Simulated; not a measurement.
# O_i (6-fold void) in SiO2 (P3_221), charge 0, part 3 of 3

One charge state (0) of a self-interstitial in SiO2 (P3_221), run in a cell of 72 host atoms with 1 O put in.

Plane-wave PAW DFT, PBEsol, HSE06 and PBE0; relaxation and single points of a defect supercell.

So far. Step 4 (Single point on the relaxed structure): Under HSE06 at the zone centre alone, the highest filled state is spread over 3 of 73 atoms, and the lowest empty one, 7.01 eV above it, is spread over 68 of 73 atoms.

### 5. Single point on the relaxed structure

Level of this step: plane-wave PAW DFT, HSE06; single point of a supercell; PAW set soft_1.

The energy is taken again at one point at (¼, ¼, ¼), on the same structure.

The sampling is now one point at (¼, ¼, ¼).

q0.hybq/input.yaml

```yaml
crystal:
  checkpoint: "../q0.hrelax.run"
  host: checkpoint
basis:
  ecutwfc: 420
  xc_grid: 2
hamiltonian:
  xc: hse06
  pseudopotentials: { kind: paw, paw: { folder: soft_1 } }
kpoints:
  mp_grid: { grid: [1, 1, 1], shift: [0.25, 0.25, 0.25] }
scf:
  occupations: { method: fixed }
  max_iter: 80
output:
  forces: true
  charged_corrections:
    epsilon: [2.49, 2.49, 2.52]
    static_epsilon: [4.63, 4.63, 4.85]
    defect_position: [0.463281, 0.173531, 0.405135]
  eigenvalues: true
checkpoint:
  read: "../q0.hrelax.run"
  write: "../q0.hybq.run"
  compress: false
  write_wavefunctions: false
  write_every: 100000
```

On the command line:

```
dft run input.yaml --threads 8 --pin off --max-ram 18841MiB --backend cpu --events-out ev --progress --plain --runs-dir out
```

Numbers of over 12 decimals in the logs are rounded to 6 here.

Output:

```text
[...]
Warning: kpoints.mp_grid.shift: disabling space-group detection — at a shift other than 0 and half a step a hybrid functional's run that is held to the crystal's symmetry can end above its lowest state, and by default nothing tells of it, so the full k-mesh [...]
[...]
Crystal: 73 atoms, lattice volume = 923.038 Å³
Basis set: ecut = 420 eV, 18049 PW (Γ), exchange–correlation on 144×144×150 points (8 copies of the dense FFT grid, shifted against one another)
Bands: 268, of which v1, the nominal top of the filled ones, is band 195 counted from 1 (194 counted from 0)
Symmetry: 1 space group operations
k-points: 1
[...]
SCF iter   4: F=-43140.337290 eV  HF=-43140.337704 eV  |F-HF|=4.14e-4  |Δ(HF+E_count)|=   2.24e-3  Δρ=2.82e-4  dr2=5.90e-4  ethr=1.35e-7  ⟨swp⟩=4.0  Hψ=1464  notcnv=0
SCF 1 stopped early in 4 iterations: F = -43140.337290 eV  dr2 = 5.90e-4
[...]
Frozen-core exchange: fock
[...]
Internal energy: -43148.639634 eV  (E = F + TS)
E sigma→0 (E₀):  -43148.639634 eV
Fermi energy:    1.865536 eV
[...]
--- Forces (eV/Å), atoms counted from 1 ---
  atom   1  Si     0.00150611     0.00188807    -0.00220695
  atom   2  Si    -0.00121935     0.00036604    -0.00106109
  atom   3  Si     0.00287389     0.00118762    -0.00331334
  [... 3 atoms left out ...]
  atom   7  O      0.00468913     0.00108981    -0.00573220
  [... 1 atom left out ...]
  atom   9  O     -0.01695931     0.00249418     0.00089859
  [... 1 atom left out ...]
  atom  11  Si    -0.00372023     0.00059226     0.00102570
  [... 11 atoms left out ...]
  atom  23  O     -0.00490622    -0.00112562     0.00209155
  [... 13 atoms left out ...]
  atom  37  Si     0.00087147     0.00546614    -0.00333123
  [... 2 atoms left out ...]
  atom  40  O      0.01165493    -0.01381790    -0.00237424
  [... 2 atoms left out ...]
  atom  43  O      0.00620432     0.00564241    -0.00227838
  [... 7 atoms left out ...]
  atom  51  O     -0.00122197     0.00421036     0.00531645
  [... 21 atoms left out ...]
  atom  73  O     -0.00033633     0.00298372     0.00129126
  max |Σ_I F_I| component: 6.19e-4 eV/Å
--- Band table (eV) ---
[...]
[key lines of the parts left out:]
Free energy (F): -43148.639634 eV
```

Run time: 2.4 min. Hardware: 8 threads of Arm Neoverse V2, shared host; peak memory 2.8 GiB; 18 min of CPU time.

Under HSE06 at one point at (¼, ¼, ¼) the largest force component on this structure is 0.02 eV/Å. Filled and empty levels lie 7.61 eV apart.

### 6. Single point, PBE0

PBE0 on the same structure is run to see how far the result rests on the functional; the sampling changes too, to the zone centre alone, so differences hold both changes.

The sampling is now the zone centre alone.

q0.hyb2/input.yaml, as its differences from q0.hybq/input.yaml of step 5:

```diff
@@ -7,6 +7,6 @@
 hamiltonian:
-  xc: hse06
+  xc: pbe0
   pseudopotentials: { kind: paw, paw: { folder: soft_1 } }
 kpoints:
-  mp_grid: { grid: [1, 1, 1], shift: [0.25, 0.25, 0.25] }
+  mp_grid: { grid: [1, 1, 1] }
 scf:
@@ -23,3 +23,3 @@
   read: "../q0.hrelax.run"
-  write: "../q0.hybq.run"
+  write: "../q0.hyb2.run"
   compress: false
```

Output:

```text
[...]
Warning: checkpoint.read: hamiltonian.xc differs: saved hse06, current pbe0; the SCF iterates under this deck's functional from the saved state
Warning: checkpoint.read: where the exact-exchange loop starts from the saved orbitals it accepts no state on its first cycle, because this run solves another Hamiltonian than the state is shown to have been converged in: a small first step does not show that [...]
[...]
Crystal: 73 atoms, lattice volume = 923.038 Å³
Basis set: ecut = 420 eV, 18049 PW (Γ), exchange–correlation on 144×144×150 points (8 copies of the dense FFT grid, shifted against one another)
Bands: 268, of which v1, the nominal top of the filled ones, is band 195 counted from 1 (194 counted from 0)
Symmetry: 1 space group operations
[...]
k-points: 1
[...]
Frozen-core exchange: fock
[...]
Internal energy: -43157.117344 eV  (E = F + TS)
E sigma→0 (E₀):  -43157.117344 eV
Fermi energy:    1.457619 eV
[...]
--- Forces (eV/Å), atoms counted from 1 ---
  atom   1  Si     0.00004767    -0.00010012    -0.00159086
  atom   2  Si     0.00051076    -0.00001737    -0.00154021
  atom   3  Si    -0.00019925    -0.00294237    -0.00473569
  [... 3 atoms left out ...]
  atom   7  O      0.00593714     0.00200851     0.00540181
  [... 1 atom left out ...]
  atom   9  O     -0.00483228     0.00374774     0.00432416
  [... 1 atom left out ...]
  atom  11  Si    -0.00630345    -0.00080086    -0.00196206
  [... 11 atoms left out ...]
  atom  23  O     -0.00417941    -0.00553788    -0.00428104
  [... 13 atoms left out ...]
  atom  37  Si     0.00025431     0.00320163    -0.00262827
  [... 2 atoms left out ...]
  atom  40  O      0.00608043    -0.00157075    -0.00347637
  [... 2 atoms left out ...]
  atom  43  O      0.00541024     0.00235498     0.00461444
  [... 7 atoms left out ...]
  atom  51  O     -0.00189537     0.00605926    -0.00397709
  [... 21 atoms left out ...]
  atom  73  O     -0.00420078     0.00670967     0.00689740
  max |Σ_I F_I| component: 6.51e-4 eV/Å
--- Band table (eV) ---
[...]
[key lines of the parts left out:]
Free energy (F): -43157.117344 eV
```

Run time: 48 s. Hardware: 8 threads; peak memory 2.3 GiB.

Under PBE0 at the zone centre alone the largest force component on this structure is 0.01 eV/Å. Filled and empty levels lie 7.79 eV apart, against 7.01 eV under HSE06 at the same k-points.

### 7. Summary of results

```
charge                                                                 : 0
total moment                                                           : none, the run has no spin polarisation
energy gained in the first finished relaxation of this state as set up : 6.08 eV, from the start as set up
largest displacement from the places given at the start (HSE06)        : 1.64 Å, counted against the far atoms
neighbours of O73 (HSE06)                                              : O 1.44, Si 1.64, Si 2.34, O 2.45, O 2.64, O 2.72 Å
highest filled state at the first k-point                              : spread over 3 of 73 atoms
lowest empty state at the first k-point                                : 7.01 eV above it, spread over 68 of 73 atoms
```

In words: At charge 0 the cell relaxes by 6.08 eV from its start (a figure that depends in part on that start) in its first finished relaxation; after the last one (HSE06) atoms stand up to 1.64 Å from the places given at the start; at the first k-point the highest filled state is spread over 3 of 73 atoms and the lowest empty one lies 7.01 eV above it. The energy fell by 6.077 eV from the randomly displaced start; against the sites as typed, O73 ends farthest off, by 1.58 Å, once the mean shift is taken out. O73 ends 1.57 Å from where it was put, so the defect's name tells the start alone. Under HSE06, from the first step to the last the energy fell by 0.204 eV, and the largest move was 0.06 Å (O45 and 1 other atom alike). Limits: sampling at the zone centre alone can move energies of charged and open-shell states by tenths of an eV or more in cells of this size; the structures are those of HSE06.

[Logs are printed without paths, hosts, clocks, repeated set-up lines and the standing remarks that a program may print on its own settings, such as how far it seeks lower states.]

[Hosts, paths, dates, database ids (printed as entryN), source tags and the programs' standing remarks are cut or masked in the printed files.]

[A defect's name tells the site on which it was built; relaxed atoms can leave that site.]

[For some hosts the program warned that the k-mesh of the response run may be too coarse for force constants and the static dielectric constant; such warnings are not shown here.]
